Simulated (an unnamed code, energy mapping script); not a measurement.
# EuZn2As2: J from the energies of magnetic orders

Wanted: the magnetic order of EuZn2As2, its couplings and an estimate of its ordering temperature, by PBE+U (1.98 eV).

Main program and level: unnamed code; PBE with U = 1.98 eV on Eu f, ortho-atomic projectors; plane waves, U on orthogonalised atomic orbitals unless named otherwise, collinear spin, no spin–orbit coupling.

## Step 1: The starting structure

It takes space group P-3m1 (No. 164, trigonal). Conventional cell: a = 4.207 Å, b = 4.207 Å, c = 7.088 Å, α = 90.00°, β = 90.00°, γ = 120.00°. Nearest to Eu lie 6 As at 3.08 Å. Zn has 4 As at 2.53 to 2.59 Å nearest. Nearest to As lie 4 Zn at 2.53 to 2.59 Å and 3 Eu at 3.08 Å. Farther neighbours are not listed.

The cell comes from a database of computed structures, and need not be the one that the compound takes in experiment.

The U corrects the self-interaction that lets semilocal functionals spread d and f electrons too far. Its value here is typed, not computed.

## Step 2: A first run with parallel moments

One run in the crystal's own cell, under PBE with U = 4.8 eV on Eu f, ortho-atomic projectors, shows which elements keep a moment. Transition or f elements with 0.3 μB or more enter the spin model; moments induced on other atoms do not.

input.yaml

```yaml
crystal:
  lattice:
    - [4.207007071, 0.0, 0.0]
    - [-2.103503536, 3.643374997, 0.0]
    - [0.0, 0.0, 7.087597453]
  atoms:
    - { symbol: Eu, position: [0.0, 0.0, 0.0], spin: 7.0 }
    - { symbol: Zn, position: [0.666666667, 0.333333333, 0.36750673] }
    - { symbol: Zn, position: [0.333333333, 0.666666667, 0.63249327] }
    - { symbol: As, position: [0.666666667, 0.333333333, 0.73305313] }
    - { symbol: As, position: [0.333333333, 0.666666667, 0.26694687] }
magnetization:
  spin_polarized: true
kpoints:
  mp_grid: { grid: [8, 8, 5] }
hamiltonian:
  xc: pbe
  hubbard:
    sites: [{ species: Eu, l: f, u_eff: 4.8 }]
    projectors: ortho-atomic
scf:
  occupations: { method: fermi_dirac, width: 0.1 }
output:
  eigenvalues: true
```

Launch:

```console
> dft run input.yaml --threads 4 --pin off --max-ram 8192MiB --backend cpu --events-out ev --progress --plain --runs-dir out
```

Numbers of over 12 decimals in the logs are rounded to 6 here.

The program printed:

```text
Engine: dft, aarch64-unknown-linux-gnu
Pseudopotentials: kind: paw
Pseudopotential: Eu, paw, valence charge 17, recommended cutoff 420 eV (normal), Eu.paw
Pseudopotential: Zn, paw, valence charge 12, recommended cutoff 420 eV (normal), Zn.paw
Pseudopotential: As, paw, valence charge 15, recommended cutoff 420 eV (normal), As.paw
Functional definition: PBE
  parameter kappa = 0.804
  parameter beta = 0.066725
  exchange = pbe_x(kappa = kappa, mu = beta*pi^2/3)
  correlation = pbe_c(beta = beta)
Crystal: 5 atoms, lattice volume = 108.637 Å³
Basis set: ecut = 420 eV, 2081 PW (Γ)
Bands: 49, of which v1, the nominal top of the filled ones, is band 36 counted from 1 (35 counted from 0)
Symmetry: 12 space group operations
Space group: P-3m1 (ITA 164), of the structure as read, at distance tolerance 4.8e-5 Å
Magnetic group: BNS 164.85 (UNI 1315), of the structure as read, at distance tolerance 4.8e-5 Å
k-points: 40 of 320
Non-local potential: Eu, projectors of the file, l = 0: 3, l = 1: 2, l = 2: 2, l = 3: 3
Non-local potential: Zn, projectors of the file, l = 0: 2, l = 1: 2, l = 2: 3, l = 3: 1
Non-local potential: As, projectors of the file, l = 0: 2, l = 1: 2, l = 2: 3, l = 3: 1
PAW form: soft (Blöchl's): semilocal exchange-correlation on the pseudo side does not see the compensation charge
PAW one-centre angular grid: Eu, 590 points (default); XC on 64 Gauss nodes
PAW one-centre angular grid: Zn, 590 points (default); XC on 64 Gauss nodes
PAW one-centre angular grid: As, 590 points (default); XC on 64 Gauss nodes
Initial density: superposition of atomic densities (chi_scale 0.1, normalization cell, long waves kept (reshape's long-wave potential 0.12 eV rms))
Initial wavefunctions: pseudopotential atomic-orbital guess
Functional: x = pbe(κ = 0.804, μ = 0.219515), c = pbe(β = 0.066725)
SCF iter   1: F=—  HF=-25118.689703 eV  |F-HF|=—  |Δ(HF+E_count)|=         —  Δρ=4.04e-2 (↑4.04e-2 ↓2.58e-2)  dr2=2.67e0  dr2_m=5.24e-1  M=6.977 μB ∫|m|=7.107 μB  β_m=0.30  ethr=3.10e-3  ⟨swp⟩=6.1  Hψ=16053  notcnv=0  defer=18
preconditioner: auto → Kerker (q_TF=auto, 2.542 Å⁻¹)  [metal: Δε(μ)=0.068 eV  Ē_g=11.794 eV  σ=0.100 eV  W_gap=0.17  n_scr=34 (ndim 8)  ℏωp=24.9 eV  f_vac=0.011  D(μ)=0.48/eV (n_scr^D=2)]
spin=Collinear: Kerker preconditioning applied to the charge; magnetization (m = ρ↑ − ρ↓) channel mixes plain (no charge-response kernel on spin).
SCF iter   2: F=—  HF=-25118.911023 eV  |F-HF|=—  |Δ(HF+E_count)|=   2.21e-1  Δρ=2.59e-2 (↑2.59e-2 ↓1.83e-2)  dr2=1.34e0  dr2_m=2.26e-1  M=6.985 μB ∫|m|=7.133 μB  β_m=0.50  ethr=3.10e-3  ⟨swp⟩=3.0  Hψ=6197  notcnv=0
[...]
SCF iter   5: F=—  HF=-25119.953524 eV  |F-HF|=—  |Δ(HF+E_count)|=   1.83e-5  Δρ=2.80e-5 (↑2.80e-5 ↓1.69e-5)  dr2=4.76e-6  dr2_m=9.00e-8  M=6.991 μB ∫|m|=7.181 μB  β_m=0.83  ethr=1.30e-7  ⟨swp⟩=1.9  Hψ=4465  notcnv=0
SCF iter   6: F=—  HF=-25119.953524 eV  |F-HF|=—  |Δ(HF+E_count)|=   1.45e-7  Δρ=1.99e-5 (↑1.99e-5 ↓1.94e-5)  dr2=1.57e-6  dr2_m=8.33e-9  M=6.991 μB ∫|m|=7.181 μB  β_m=0.66  ethr=6.70e-9  ⟨swp⟩=2.1  Hψ=6096  notcnv=0
SCF iter   7: F=—  HF=-25119.953523 eV  |F-HF|=—  |Δ(HF+E_count)|=   7.46e-7  Δρ=8.26e-6 (↑8.26e-6 ↓6.56e-6)  dr2=2.93e-7  dr2_m=1.39e-8  M=6.991 μB ∫|m|=7.181 μB  β_m=0.68  ethr=2.22e-9  ⟨swp⟩=2.0  Hψ=5405  notcnv=0
SCF iter   8: F=—  HF=-25119.953523 eV  |F-HF|=—  |Δ(HF+E_count)|=  6.18e-10  Δρ=4.71e-6 (↑4.71e-6 ↓3.09e-6)  dr2=1.24e-7  dr2_m=4.25e-9  M=6.991 μB ∫|m|=7.181 μB  β_m=0.84  ethr=4.13e-10  ⟨swp⟩=2.1  Hψ=5114  notcnv=0
SCF iter   9: F=-25119.953523 eV  HF=-25119.953523 eV  |F-HF|=6.98e-9  |Δ(HF+E_count)|=   3.77e-8  Δρ=1.41e-6 (↑1.41e-6 ↓1.13e-6)  dr2=1.23e-8  dr2_m=2.42e-10  M=6.991 μB ∫|m|=7.181 μB  ethr=1.41e-10  ⟨swp⟩=4.3  Hψ=10948  notcnv=0
SCF 1 converged in 9 iterations: F = -25119.953523 eV  dr2 = 1.23e-8
[...]
SCF converged after 18 iterations (9 of them in the search for the orbital order of the open f shells)
Magnetization: 6.9914 μB (38.9957 up, 32.0043 down)
Absolute magnetization: 7.1798 μB (∫|ρ↑−ρ↓|, with the PAW one-centre terms)
Spin contamination: 0.0252 ħ² per cell (⟨S²⟩ above its minimum at these occupations)
Per-site moments (μB) at R_I (Å): [(6.884080, 1.270028), (-0.00537325, 1.044172), (-0.00537325, 1.044172), (-0.026614, 1.044172), (-0.026614, 1.044172)]
Free energy (F): -25119.953523 eV
Harris-Foulkes:  -25119.953523 eV  (|F-HF|=6.98e-9)
Internal energy: -25119.946714 eV  (E = F + TS)
E sigma→0 (E₀):  -25119.950119 eV
Entropy (-TS):   -0.006809 eV (-1.362 meV/atom)
Fermi energy:    10.683046 eV
--- Per-component energies (eV) ---
  E_band       = -375.417151
  E_kinetic    = 821.758541
  E_local      = -8778.900537  (includes V_loc(G=0)·N_el)
  E_nonlocal   = 364.436512
  E_hartree    = 4127.552276
  E_xc         = -611.443923
  E_vxc        = -467.336811  (∫ρ·V_xc dr)
  E_hubbard    = 0.171752  (on-site DFT+U / exact-exchange correction)
  E_vhub       = -16.346176  (the Hubbard potential's part of the band-sum identity)
  E_paw        = -13716.173597  (= ΣΔE_a)
  E_vpaw       = -554.137115  (= ΣTr[D̂ρ^β])
  E_aug_tail   = -0.000645  (compensation charges beyond the density's cutoff)
  E_ewald      = -7327.347093
  E_smearing   = -0.006809  (= −TS)
  E_closure    = -0.000000  (closes the sum)
  Σ components = -25119.953523   (vs F -25119.953523, Δ=0.00e0)
--- Band table (eV; the first three rows and the last of 80) ---
  k-point 0 ↑: bands = [... 32 lower, 9.1698, 9.2495, 9.2495, 9.3263, 10.6260, 10.7841, 10.7841, 11.0667, ... 9 higher]
  k-point 1 ↑: bands = [... 32 lower, 9.1608, 9.2512, 9.2512, 9.3262, 9.8411, 10.5388, 10.5388, 10.8298, ... 9 higher]
  k-point 2 ↑: bands = [... 32 lower, 9.2523, 9.3262, 9.3774, 9.3786, 9.3786, 10.1260, 10.1260, 10.7255, ... 9 higher]
  k-point 39 ↓: bands = [... 32 lower, 12.4524, 12.9103, 14.2399, 14.7002, 15.1502, 15.6255, 16.2496, 16.7554, ... 9 higher]
Occupation matrices written to <dir>
```

It took 21 s on 4 threads of Arm Neoverse V1, shared host; peak memory 0.69 GiB; 80 s of CPU time.

Spin moment in the sphere by atom:

```tsv
atom	spin moment in the sphere (μB)
Eu1	6.88
Zn2	-0.01
Zn3	-0.01
As4	-0.03
As5	-0.03
```

The run ends ferromagnetic; Eu carries the moments.

## Step 3: A run to fix the orbital filling

A corrected shell can settle in several orbital fillings. One parallel run, with an occupation width a fifth wider than the orders use, therefore is to supply the occupation matrices. All orders start from them.

input.yaml, the sections that differ from step 2:

```yaml
kpoints:
  mp_grid: { grid: [9, 9, 5] }
hamiltonian:
  xc: pbe
  hubbard:
    sites: [{ species: Eu, l: f, u_eff: 1.98 }]
    projectors: ortho-atomic
scf:
  occupations: { method: fermi_dirac, width: 0.12 }
# crystal, magnetization, output: as in step 2
```

The program printed:

```text
[...]
Crystal: 5 atoms, lattice volume = 108.637 Å³
Basis set: ecut = 420 eV, 2081 PW (Γ)
Bands: 47, of which v1, the nominal top of the filled ones, is band 36 counted from 1 (35 counted from 0)
Symmetry: 12 space group operations
[...]
k-points: 50 of 405
[...]
Starting moments: Σ|m| = 7 μB on 1 of 5 sites
[...]
SCF iter   1: F=—  HF=-25119.463933 eV  |F-HF|=—  |Δ(HF+E_count)|=         —  Δρ=1.98e-1 (↑1.98e-1 ↓1.48e-1)  dr2=8.58e0  dr2_m=2.94e1  M=7.019 μB ∫|m|=7.586 μB  β_m=1.00  ethr=3.10e-3  ⟨swp⟩=6.2  Hψ=18669  notcnv=0
[...]
SCF iter  12: F=—  HF=-25120.088506 eV  |F-HF|=—  |Δ(HF+E_count)|=   6.97e-3  Δρ=5.36e-4 (↑5.36e-4 ↓1.40e-4)  dr2=1.96e-4  dr2_m=1.03e-4  M=6.975 μB ∫|m|=7.147 μB  β_m=0.30  ethr=4.56e-7  ⟨swp⟩=2.2  Hψ=8194  notcnv=0  defer=313
[...]
spin-set hold released at iteration 12 (settled: charge residual and site-moment steps within their bounds): the magnetisation degrees of freedom join the quasi-Newton model from the next iteration; the mixer history was flushed
SCF iter  13: F=—  HF=-25120.091859 eV  |F-HF|=—  |Δ(HF+E_count)|=   3.35e-3  Δρ=1.39e-4 (↑1.39e-4 ↓7.86e-5)  dr2=3.22e-5  dr2_m=3.38e-6  M=6.974 μB ∫|m|=7.145 μB  β_m=0.52  ethr=2.77e-7  ⟨swp⟩=2.1  Hψ=8220  notcnv=0  defer=313
[...]
SCF iter  20: F=-25120.095324 eV  HF=-25120.095324 eV  |F-HF|=7.05e-9  |Δ(HF+E_count)|=   2.53e-9  Δρ=1.29e-6 (↑1.29e-6 ↓1.12e-6)  dr2=1.41e-8  dr2_m=1.39e-10  M=6.974 μB ∫|m|=7.144 μB  ethr=4.91e-11  ⟨swp⟩=1.9  Hψ=12844  notcnv=0
SCF 1 converged in 20 iterations: F = -25120.095324 eV  dr2 = 1.41e-8
[...]
SCF converged after 20 iterations
an eigenvalue changed by more than its tolerance at an iteration that met the thresholds in force, so the SCF went on 1 time: the last check found none over its tolerance
Magnetization: 6.9743 μB (38.9871 up, 32.0129 down)
Absolute magnetization: 7.1446 μB (∫|ρ↑−ρ↓|, with the PAW one-centre terms)
[...]
Per-site moments (μB) at R_I (Å): [(6.825185, 1.270028), (-0.00257854, 1.044172), (-0.00257854, 1.044172), (-0.025941, 1.044172), (-0.025941, 1.044172)]
Free energy (F): -25120.095324 eV
[...]
Internal energy: -25120.056409 eV  (E = F + TS)
E sigma→0 (E₀):  -25120.075867 eV
Entropy (-TS):   -0.038915 eV (-7.783 meV/atom)
Fermi energy:    10.888421 eV
[...]
--- Band table (eV; the first three rows and the last of 100) ---
  k-point 0 ↑: bands = [... 32 lower, 10.0472, 10.1517, 10.1517, 10.2280, 10.6914, 11.0019, 11.0019, 11.1830, ... 7 higher]
  k-point 1 ↑: bands = [... 32 lower, 10.0209, 10.1534, 10.1534, 10.2280, 10.2953, 10.8061, 10.8061, 10.9109, ... 7 higher]
  k-point 2 ↑: bands = [... 32 lower, 10.0277, 10.1560, 10.1560, 10.2132, 10.2280, 10.5557, 10.5557, 10.7390, ... 7 higher]
  k-point 49 ↓: bands = [... 32 lower, 12.7048, 12.7048, 14.5746, 15.0137, 15.0137, 15.2165, 16.2469, 16.2469, ... 7 higher]
Occupation matrices written to <dir>
```

Wall time 21 s (4 threads); peak memory 0.78 GiB; 79 s of CPU time.

Numbers from this step:

```yaml
final_state: ferromagnetic
electrons_in_the_corrected_shells: 6.897 e
largest_moment: 6.825 μB
```

## Step 4: Parallel start in cell A (10 atoms)

The parallel order is the zero of energy for this cell and mesh.

input.yaml

```yaml
crystal:
  lattice:
    - [-4.207007071, 0.0, 0.0]
    - [0.0, 0.0, -7.087597453]
    - [1.0e-09, -7.286749994, 0.0]
  atoms:
    - { symbol: Eu, position: [0.5, 0.0, 0.5], spin: 7.0 }
    - { symbol: Eu, position: [0.0, 0.0, 0.0], spin: 7.0 }
    - { symbol: Zn, position: [0.0, 0.63249327, 0.333333334] }
    - { symbol: Zn, position: [0.499999999, 0.63249327, 0.833333334] }
    - { symbol: Zn, position: [0.500000001, 0.36750673, 0.166666666] }
    - { symbol: Zn, position: [0.0, 0.36750673, 0.666666666] }
    - { symbol: As, position: [0.0, 0.26694687, 0.333333334] }
    - { symbol: As, position: [0.499999999, 0.26694687, 0.833333334] }
    - { symbol: As, position: [0.500000001, 0.73305313, 0.166666666] }
    - { symbol: As, position: [0.0, 0.73305313, 0.666666666] }
magnetization:
  spin_polarized: true
kpoints:
  mp_grid: { grid: [8, 5, 5] }
hamiltonian:
  xc: pbe
  hubbard:
    sites:
      - { species: Eu, l: f, u_eff: 1.98 }
      - { site: 0, l: f, u_eff: 1.98, starting_ns: [{ spin: up, occupation_matrix: eu1_major }, { spin: down, occupation_matrix: eu1_minor }] }
      - { site: 1, l: f, u_eff: 1.98, starting_ns: [{ spin: up, occupation_matrix: eu1_major }, { spin: down, occupation_matrix: eu1_minor }] }
    projectors: ortho-atomic
    occupation_matrices:
      eu1_major:
        matrix:
          - [0.989, 0.0, 0.0, 0.0, 0.0, 0.0, 0.003]
          - [0.0, 0.981, 0.0, 0.0, -0.008, 0.0, 0.0]
          - [0.0, 0.0, 0.981, -0.008, 0.0, 0.0, 0.0]
          - [0.0, 0.0, -0.008, 0.98, 0.0, 0.0, 0.0]
          - [0.0, -0.008, 0.0, 0.0, 0.98, 0.0, 0.0]
          - [0.0, 0.0, 0.0, 0.0, 0.0, 0.988, 0.0]
          - [0.003, 0.0, 0.0, 0.0, 0.0, 0.0, 0.979]
      eu1_minor:
        matrix:
          - [0.002, 0.0, 0.0, 0.0, 0.0, 0.0, -0.001]
          - [0.0, 0.002, 0.0, 0.0, 0.001, 0.0, 0.0]
          - [0.0, 0.0, 0.002, 0.001, 0.0, 0.0, 0.0]
          - [0.0, 0.0, 0.001, 0.004, 0.0, 0.0, 0.0]
          - [0.0, 0.001, 0.0, 0.0, 0.004, 0.0, 0.0]
          - [0.0, 0.0, 0.0, 0.0, 0.0, 0.001, 0.0]
          - [-0.001, 0.0, 0.0, 0.0, 0.0, 0.0, 0.003]
scf:
  occupations: { method: fermi_dirac, width: 0.1 }
output:
  eigenvalues: true
  write_density: true
  write_potential: true
  elf: true
  volumetric_format: npy
```

The program printed:

```text
[...]
Crystal: 10 atoms, lattice volume = 217.273 Å³
Basis set: ecut = 420 eV, 4205 PW (Γ)
Bands: 94, of which v1, the nominal top of the filled ones, is band 71 counted from 1 (70 counted from 0)
Symmetry: 8 space group operations
[...]
k-points: 65 of 200
[...]
Starting moments: Σ|m| = 14 μB on 2 of 10 sites
[...]
SCF iter   1: F=—  HF=-50238.951251 eV  |F-HF|=—  |Δ(HF+E_count)|=         —  Δρ=1.98e-1 (↑1.98e-1 ↓1.48e-1)  dr2=1.72e1  dr2_m=5.87e1  M=14.023 μB ∫|m|=15.172 μB  β_m=1.00  ethr=3.10e-3  ⟨swp⟩=6.0  Hψ=48083  notcnv=0  defer=16
[...]
SCF iter  11: F=—  HF=-50240.145272 eV  |F-HF|=—  |Δ(HF+E_count)|=   3.44e-2  Δρ=2.65e-4 (↑2.65e-4 ↓1.19e-4)  dr2=2.05e-4  dr2_m=1.81e-5  M=13.956 μB ∫|m|=14.300 μB  β_m=0.30  ethr=4.61e-7  ⟨swp⟩=2.3  Hψ=20550  notcnv=0  defer=1119
[...]
spin-set hold released at iteration 11 (site moments contracting): the magnetisation degrees of freedom join the quasi-Newton model from the next iteration; the mixer history was flushed
SCF iter  12: F=—  HF=-50240.162210 eV  |F-HF|=—  |Δ(HF+E_count)|=   1.69e-2  Δρ=1.65e-4 (↑1.65e-4 ↓9.18e-5)  dr2=9.13e-5  dr2_m=1.53e-5  M=13.957 μB ∫|m|=14.302 μB  β_m=0.65  ethr=1.45e-7  ⟨swp⟩=2.3  Hψ=20496  notcnv=0  defer=1119
[...]
SCF iter  20: F=-50240.179515 eV  HF=-50240.179515 eV  |F-HF|=1.19e-8  |Δ(HF+E_count)|=   1.20e-8  Δρ=1.24e-6 (↑1.14e-6 ↓1.24e-6)  dr2=2.81e-8  dr2_m=4.05e-10  M=13.956 μB ∫|m|=14.299 μB  ethr=7.04e-11  ⟨swp⟩=11.0  Hψ=43940  notcnv=0
SCF 1 converged in 20 iterations: F = -50240.179515 eV  dr2 = 2.81e-8
[...]
SCF converged after 20 iterations
Magnetization: 13.9564 μB (77.9782 up, 64.0218 down)
Absolute magnetization: 14.2991 μB (∫|ρ↑−ρ↓|, with the PAW one-centre terms)
[...]
Per-site moments (μB) at R_I (Å): [(6.830667834766, 1.270028), (6.830668, 1.270028), (-0.00280196, 1.044172), (-0.00280196, 1.044172), (-0.00280196, 1.044172), (-0.00280196, 1.044172), (-0.025949, 1.044172), (-0.025949, 1.044172), (-0.025949, 1.044172), (-0.025949, 1.044172)]
Free energy (F): -50240.179515 eV
[...]
Internal energy: -50240.135666 eV  (E = F + TS)
E sigma→0 (E₀):  -50240.157591 eV
Entropy (-TS):   -0.043850 eV (-4.385 meV/atom)
Fermi energy:    10.883495 eV
[...]
--- Specified on-site occupations, and those of the state reported ---
  electrons in the specified blocks: 13.7920 specified, 13.8095 found
  site 1 (l=f) ↑: largest change of an orbital's occupation 0.0017; electrons 6.8780 specified, 6.8864 found; spectral distance 0.0032
[...]
site 0 (l=f) ↓: largest change of an orbital's occupation 0.0012; electrons 0.0180 specified, 0.0183 found; spectral distance 0.0009
[...]
--- Band table (eV; the first three rows and the last of 130) ---
  k-point 0 ↑: bands = [... 67 lower, 10.1767, 10.1905, 10.1905, 10.2173, 10.2182, 10.2681, 10.2772, 10.3429, ... 19 higher]
  k-point 1 ↑: bands = [... 67 lower, 10.1785, 10.1897, 10.1967, 10.2174, 10.2243, 10.2666, 10.2861, 10.3462, ... 19 higher]
  k-point 2 ↑: bands = [... 67 lower, 10.1849, 10.1873, 10.1943, 10.2285, 10.2466, 10.2649, 10.2824, 10.3319, ... 19 higher]
  k-point 64 ↓: bands = [... 67 lower, 12.8626, 13.0598, 13.0598, 13.8389, 13.8389, 15.1722, 15.1722, 15.3857, ... 19 higher]
Occupation matrices written to <dir>
```

Elapsed: 1.7 min, on 4 threads; peak memory 2.3 GiB; 6.7 min of CPU time.

Spin moment in the sphere by atom:

```tsv
atom	spin moment in the sphere (μB)
Eu1	6.83
Eu2	6.83
Zn3	0.00
Zn4	0.00
Zn5	0.00
Zn6	0.00
As7	-0.03
As8	-0.03
As9	-0.03
As10	-0.03
```

The run ends ferromagnetic.

Spin density in the bc plane at fractional x = 0.000, with atoms of Eu and Zn and As within 0.2 Å of it.

Values in units of 1e0 e/Å³, 11 rows by 16 columns, each cell a mean:
```
5.6 1.3 0.1 0.0 0.0 0.0 0.0 0.0 0.0 0.0 0.0 0.0 0.0 0.0 0.4 3.6
0.1 0.1 0.0 0.0 0.0 0.0 0.0 0.0 0.0 0.0 0.0 0.0 0.0 0.0 0.0 0.1
0.0 0.0 0.0 0.0 0.0 0.0 0.0 0.0 0.0 0.0 0.0 0.0 0.0 0.0 0.0 0.0
0.0 0.0 0.0 0.0 0.0 0.0 0.0 0.0 0.0 0.0 0.0 0.0 0.0 0.0 0.0 0.0
0.0 0.0 0.0 0.0 0.0 0.0 0.0 0.0 0.0 0.0 0.0 0.0 0.0 0.0 0.0 0.0
0.0 0.0 0.0 0.0 0.0 0.0 0.0 0.0 0.0 0.0 0.0 0.0 0.0 0.0 0.0 0.0
0.0 0.0 0.0 0.0 0.0 0.0 0.0 0.0 0.0 0.0 0.0 0.0 0.0 0.0 0.0 0.0
0.0 0.0 0.0 0.0 0.0 0.0 0.0 0.0 0.0 0.0 0.0 0.0 0.0 0.0 0.0 0.0
0.0 0.0 0.0 0.0 0.0 0.0 0.0 0.0 0.0 0.0 0.0 0.0 0.0 0.0 0.0 0.0
0.5 0.2 0.0 0.0 0.0 0.0 0.0 0.0 0.0 0.0 0.0 0.0 0.0 0.0 0.1 0.3
9.7 2.1 0.1 0.0 0.0 0.0 0.0 0.0 0.0 0.0 0.0 0.0 0.0 0.0 0.6 6.1
```
Columns run along b (7.1 Å), rows up along c (7.3 Å). Atoms in or near the plane, at fractional coordinates: Eu at (0.00, 0.00), Zn at (0.63, 0.33), Zn at (0.37, 0.67), As at (0.27, 0.33), As at (0.73, 0.67).

ELF in the bc plane at fractional x = 0.000, with atoms of Eu and Zn and As within 0.2 Å of it. It is the smooth field of the valence electrons, not physical close to the nuclei.

Ten even steps from '0' (0.00) to '9' (0.77), each cell a mean:
```
49940000000000001697
99620111000012211389
75201222111235653236
11012222222467887521
10022221123677778862
21122200013786337996
21122200013784226997
21122200013786347996
11244322223688889974
12578754323457888752
14799888642223456421
37997668852111223211
48984237852000122211
48984236852000022211
26997567752100222100
12588877642222222100
43246776421122221013
98412443100111110268
89830110000000001599
07940000000000001794
```
Columns run along b (7.1 Å), rows up along c (7.3 Å). Atoms in or near the plane, at fractional coordinates: Eu at (0.00, 0.00), Zn at (0.63, 0.33), Zn at (0.37, 0.67), As at (0.27, 0.33), As at (0.73, 0.67).

[end of part 1 of 3]

[Logs and program files are shortened in this print: banners, set-up blocks, solver, clock and traceback lines can be left out without a mark of their own.]

[Logs are printed without paths, hosts, clocks, repeated set-up lines and the standing remarks that a program may print on its own settings, such as how far it seeks lower states.]

[Hosts, paths, dates, database ids (printed as entryN), source tags and the programs' standing remarks are cut or masked in the printed files.]

[Where a cell is said to come from a database of computed structures, the database is the Materials Project.]
